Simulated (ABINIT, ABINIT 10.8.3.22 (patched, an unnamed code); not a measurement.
# Quasiparticle gap of NaCl (Fm-3m) in ABINIT

Aim: the G0W0 gap of NaCl (Fm-3m) on PBE, step by step.

Main program and level: ABINIT 10.8.3.22 (patched build); PBE and many-body steps on it, plane waves.

This is a report of a sequence of runs, with most program output left out.

The database entry behind the starting cell differs from later determinations by our own check (an axis about 0.4 % short against later determinations), so it need not match the best structure at ambient conditions.

**1. Set-up**

The structure is cubic, space group Fm-3m (No. 225). The conventional cell has a = 5.620 Å, b = 5.620 Å, c = 5.620 Å, α = 90.00°, β = 90.00°, γ = 90.00°. Nearest to Na lie 6 Cl at 2.81 Å. Nearest to Cl lie 6 Na at 2.81 Å. Farther neighbours and most contacts between anions are not listed.

The cell and positions come from the Crystallography Open Database and are kept as given unless a step says otherwise.

**2. Ground state**

This step: ABINIT 10.8.3.22 (patched build); DFT, PBE, plane waves, norm-conserving pseudopotentials.

The ground-state density comes first.

run.abi

```
acell 3*1.0 Angstrom
rprim 
  0.000000000000 2.810000000000 2.810000000000
  2.810000000000 0.000000000000 2.810000000000
  2.810000000000 2.810000000000 0.000000000000
ntypat 2
znucl 11 17
natom 2
typat 1 2
xred 
  0.000000000000 0.000000000000 0.000000000000
  0.500000000000 0.500000000000 0.500000000000
pp_dirpath "pseudos"
pseudos "Na.upf, Cl.upf"
ecut 38
ngkpt 6 6 6
nshiftk 1
shiftk 0 0 0
kptopt 1
chksymbreak 0
nband 13
occopt 1
tolvrs 1e-10
nstep 60
prtwf 0
optforces 0
optstress 0
indata_prefix "in"
outdata_prefix "out"
tmpdata_prefix "tmp"
```

The run is started by

```bash
abinit run.abi > log
```

Run time: 21 s. Hardware: 1 MPI rank of Arm Neoverse V1, shared host; peak memory 0.09 GiB.

This step gave:

| Quantity | Value |
| --- | --- |
| total energy | -1693.8034 eV |
| gap | 5.150 eV |
| k of the valence top | 0, 0, 0 |
| k of the conduction bottom | 0, 0, 0 |
| least direct gap | 5.150 eV |

The gap is direct, at Γ.

**3. Bands along the symmetry lines**

Levels along a band path, at the cheap level, show where the edges lie and whether the meshes to come will hold them.

run.abi

```
acell 3*1.0 Angstrom
rprim 
  0.000000000000 2.810000000000 2.810000000000
  2.810000000000 0.000000000000 2.810000000000
  2.810000000000 2.810000000000 0.000000000000
ntypat 2
znucl 11 17
natom 2
typat 1 2
xred 
  0.000000000000 0.000000000000 0.000000000000
  0.500000000000 0.500000000000 0.500000000000
pp_dirpath "pseudos"
pseudos "Na.upf, Cl.upf"
ecut 38
iscf -2
irdden 1
kptopt 0
nkpt 50
kpt 
  0.00000000 0.00000000 0.00000000
  0.06250000 0.00000000 0.06250000
  0.12500000 0.00000000 0.12500000
  0.18750000 0.00000000 0.18750000
  0.25000000 0.00000000 0.25000000
  0.31250000 0.00000000 0.31250000
  0.37500000 0.00000000 0.37500000
  0.43750000 0.00000000 0.43750000
  0.50000000 0.00000000 0.50000000
  0.51562500 0.03125000 0.51562500
  0.53125000 0.06250000 0.53125000
  0.54687500 0.09375000 0.54687500
  0.56250000 0.12500000 0.56250000
  0.57812500 0.15625000 0.57812500
  0.59375000 0.18750000 0.59375000
  0.60937500 0.21875000 0.60937500
  0.62500000 0.25000000 0.62500000
  0.37500000 0.37500000 0.75000000
  0.32812500 0.32812500 0.65625000
  0.28125000 0.28125000 0.56250000
  0.23437500 0.23437500 0.46875000
  0.18750000 0.18750000 0.37500000
  0.14062500 0.14062500 0.28125000
  0.09375000 0.09375000 0.18750000
  0.04687500 0.04687500 0.09375000
  0.00000000 0.00000000 0.00000000
  0.06250000 0.06250000 0.06250000
  0.12500000 0.12500000 0.12500000
  0.18750000 0.18750000 0.18750000
  0.25000000 0.25000000 0.25000000
  0.31250000 0.31250000 0.31250000
  0.37500000 0.37500000 0.37500000
  0.43750000 0.43750000 0.43750000
  0.50000000 0.50000000 0.50000000
  0.50000000 0.46875000 0.53125000
  0.50000000 0.43750000 0.56250000
  0.50000000 0.40625000 0.59375000
  0.50000000 0.37500000 0.62500000
  0.50000000 0.34375000 0.65625000
  0.50000000 0.31250000 0.68750000
  0.50000000 0.28125000 0.71875000
  0.50000000 0.25000000 0.75000000
  0.50000000 0.21875000 0.71875000
  0.50000000 0.18750000 0.68750000
  0.50000000 0.15625000 0.65625000
  0.50000000 0.12500000 0.62500000
  0.50000000 0.09375000 0.59375000
  0.50000000 0.06250000 0.56250000
  0.50000000 0.03125000 0.53125000
  0.50000000 0.00000000 0.50000000
istwfk *1
nband 15
nbdbuf 2
tolwfr 1e-08
nstep 40
prtwf 0
prtvol 0
indata_prefix "in"
outdata_prefix "out"
tmpdata_prefix "tmp"
```

The run is started by

```bash
abinit run.abi > log
```

Elapsed: 37 s, on 1 MPI rank; peak memory 0.1 GiB.

This step gave:

```
gap                        : 5.150 eV
k of the valence top       : 0, 0, 0
k of the conduction bottom : 0, 0, 0
least direct gap           : 5.150 eV
```

The gap is 5.150 eV, as in the run before at this level.

The electronic bands at the labelled points (eV, zero at the top of the highest filled band; v1 is the highest filled band, c1 the lowest empty one):

```
    point      v4     v3     v2     v1    c1     c2     c3     c4
        Γ  -12.68   0.00   0.00   0.00  5.15  11.06  11.06  11.06
  halfway  -12.47  -1.08  -0.32  -0.32  7.13   9.10  10.83  12.41
        X  -12.29  -1.69  -0.61  -0.61  7.55   8.05  11.40  14.88
  halfway  -12.28  -1.62  -0.77  -0.58  7.79   8.33  11.15  13.72
        U  -12.28  -1.43  -1.13  -0.50  8.24   9.04  10.59  12.74
jump to K  -12.28  -1.43  -1.13  -0.50  8.24   9.04  10.59  12.74
  halfway  -12.45  -1.24  -0.48  -0.16  7.32   9.68  10.76  11.84
        Γ  -12.68   0.00   0.00   0.00  5.15  11.06  11.06  11.06
  halfway  -12.51  -1.11  -0.14  -0.14  6.62  10.01  11.34  11.34
        L  -12.34  -1.95  -0.27  -0.27  7.28  10.72  10.92  10.92
  halfway  -12.30  -1.67  -0.77  -0.42  8.34   9.55  10.28  11.69
        W  -12.27  -1.20  -1.20  -0.76  8.84   9.71   9.71  11.37
  halfway  -12.28  -1.55  -0.80  -0.69  8.07   8.54  10.89  12.75
        X  -12.29  -1.69  -0.61  -0.61  7.55   8.05  11.40  14.88
```

**4. Empty states on the mesh, 4×4×4 mesh, 88 bands**

The sums over transitions need many empty states on a uniform mesh; this step solves for them.

run.abi

```
acell 3*1.0 Angstrom
rprim 
  0.000000000000 2.810000000000 2.810000000000
  2.810000000000 0.000000000000 2.810000000000
  2.810000000000 2.810000000000 0.000000000000
ntypat 2
znucl 11 17
natom 2
typat 1 2
xred 
  0.000000000000 0.000000000000 0.000000000000
  0.500000000000 0.500000000000 0.500000000000
pp_dirpath "pseudos"
pseudos "Na.upf, Cl.upf"
ecut 38
ngkpt 4 4 4
nshiftk 1
shiftk 0 0 0
kptopt 1
chksymbreak 0
iscf -2
irdden 1
istwfk *1
nband 88
nbdbuf 8
tolwfr 1e-09
nstep 60
prtvol 0
indata_prefix "in"
outdata_prefix "out"
tmpdata_prefix "tmp"
```

The run is started by

```bash
abinit run.abi > log
```

Wall time 52 s (1 MPI rank); peak memory 0.1 GiB.

This step gave:

```yaml
gap: 5.150 eV
k_of_the_valence_top: 0, 0, 0
k_of_the_conduction_bottom: 0, 0, 0
least_direct_gap: 5.150 eV
k_points_computed: 8
lowest_point_of_the_top_converged_band_above_the_valence_top: 76.1511 eV
```

On this mesh the gap is 5.150 eV.

**5. Screening, 4×4×4 mesh, 80 bands, screening to 176.9 eV**

The RPA dielectric matrix is built and inverted for each q.

This step: RPA screening on PBE, plane waves, norm-conserving pseudopotentials.

Edit run.abi of step 4 so:

```diff
@@ -20,10 +20,11 @@
 chksymbreak 0
-iscf -2
-irdden 1
 istwfk *1
-nband 88
-nbdbuf 8
-tolwfr 1e-09
-nstep 60
-prtvol 0
+occopt 1
+irdwfk 1
+optdriver 3
+nband 80
+ecuteps 6.5
+inclvkb 2
+awtr 1
+symchi 1
 indata_prefix "in"
```

The run is started by

```bash
abinit run.abi > log
```

Elapsed: 56 s, on 1 MPI rank; peak memory 0.38 GiB.

Numbers from this step:

| Quantity | Value |
| --- | --- |
| ε∞ with local fields, on this mesh, along the program's q direction | 2.373 |
| the same without local fields | 2.787 |
| plasma frequency | 22.30 eV |
| plane waves in the screening matrix | 259 |

Local fields lower ε∞ by 15 %. On a Γ-centred mesh this coarse the value itself is usually too large, while a short band sum pulls it down.

**6. Self-energy, 4×4×4 mesh, 80 bands, screening to 176.9 eV**

The self-energy is evaluated for the states that the input lists, and the levels follow from it, in one-shot runs by the linearised quasiparticle equation.

This step: G0W0 on PBE, plane waves, norm-conserving pseudopotentials.

Edit run.abi of step 5 so:

```diff
@@ -23,8 +23,15 @@
 irdwfk 1
-optdriver 3
+optdriver 4
 nband 80
+gwcalctyp 0
+ecutsigx 38
+symsigma 1
+nkptgw 1
+kptgw 
+  0.0000000000 0.0000000000 0.0000000000
+bdgw 
+  6 12
 ecuteps 6.5
-inclvkb 2
-awtr 1
-symchi 1
+irdscr 1
+ppmodel 1
 indata_prefix "in"
```

The run is started by

```bash
abinit run.abi > log
```

It took 18 s on 1 MPI rank; peak memory 0.41 GiB.

This step gave:

```yaml
g0w0_gap_on_the_points_computed: 7.999 eV
starting_gap_on_the_mesh: 5.150 eV
k_of_the_valence_top: 0, 0, 0
k_of_the_conduction_bottom: 0, 0, 0
z_at_the_valence_top: 0.812
z_at_the_conduction_bottom: 0.864
least_direct_g0w0_gap_on_the_computed_points: 7.999 eV
```

The gap on the mesh goes from 5.15 eV to 8.00 eV, a correction of +2.85 eV.

Limits: finite bands, cutoff and mesh; coarse k mesh. v1 is the top filled band, c1 the lowest empty one. Levels before and after the correction, in eV, zero at the valence-band top of each column:

```
           conduction bottom  valence top
Kohn-Sham               5.15         0.00
     G0W0               8.00         0.00
```

```
             level  energy (eV)
Kohn-Sham  Γ v3-v1        0.000
Kohn-Sham     Γ c1        5.150
Kohn-Sham  Γ c2-c4       11.062
     G0W0  Γ v3-v1        0.000
     G0W0     Γ c1        7.999
     G0W0  Γ c2-c4       14.399
```

**7. Where the time went**

Times are wall times on 1 MPI rank of Arm Neoverse V1, shared host, good to a factor of about two.

```
                          step  time  share  memory (GiB)
                  ground state  21 s   12 %          0.09
bands along the symmetry lines  37 s   20 %           0.1
      empty states on the mesh  52 s   28 %           0.1
                     screening  56 s   31 %          0.38
                   self-energy  18 s   10 %          0.41
```

**8. Summary of results**

- PBE gap: 5.15 eV, direct
- G0W0 gap on the mesh: 8.00 eV
- GW settings: 4×4×4 mesh, 80 bands, screening to 176.9 eV, Godby-Needs plasmon pole
- known limits: not at the basis limit; coarse k mesh

**Reading.** G0W0 moves the gap on the mesh from 5.15 eV to 8.00 eV (+2.85 eV), with Z of 0.81 and 0.86 at the edges. Local fields lower the RPA ε∞ on this mesh from 2.79 to 2.37; a Γ-centred mesh this coarse tends to raise both, most where the direct gap is narrow, while a short band sum lowers them. Only 1 of the mesh's irreducible points was corrected, so a valley elsewhere could overtake. Bands and cutoff are finite, so the gap is not at the basis limit. The miss can reach some tenths of an eV and take either sign; the mesh is an error of its own. In the G0W0 run levels were corrected at 1 k point alone, so a gap called «on the mesh» is the least over those, and an edge elsewhere would be missed. The 4×4×4 mesh is coarse for this cell, which bears on the long-range parts of exchange and screening.

[Paths, hosts, dates, memory and timing lines, banners, echoed tables and standing remarks are left out of the program output.]

[Logs are printed without paths, hosts, clocks, repeated set-up lines and the standing remarks that a program may print on its own settings, such as how far it seeks lower states.]

[Runs of the session that timed out or met a known fault of the program may be left out.]

[Hosts, paths, dates, database ids (printed as entryN), source tags and the programs' standing remarks are cut or masked in the printed files.]

[G0W0 gaps are taken among the corrected bands and points alone; a level outside them can change the order at an edge.]

[Where the unnamed code stands beside ABINIT at settings called matched, ABINIT's density can come from a denser mesh and the files from another edition; pairs whose starting gaps differed by over 0.03 eV were left out, so agreement reads better than it is.]
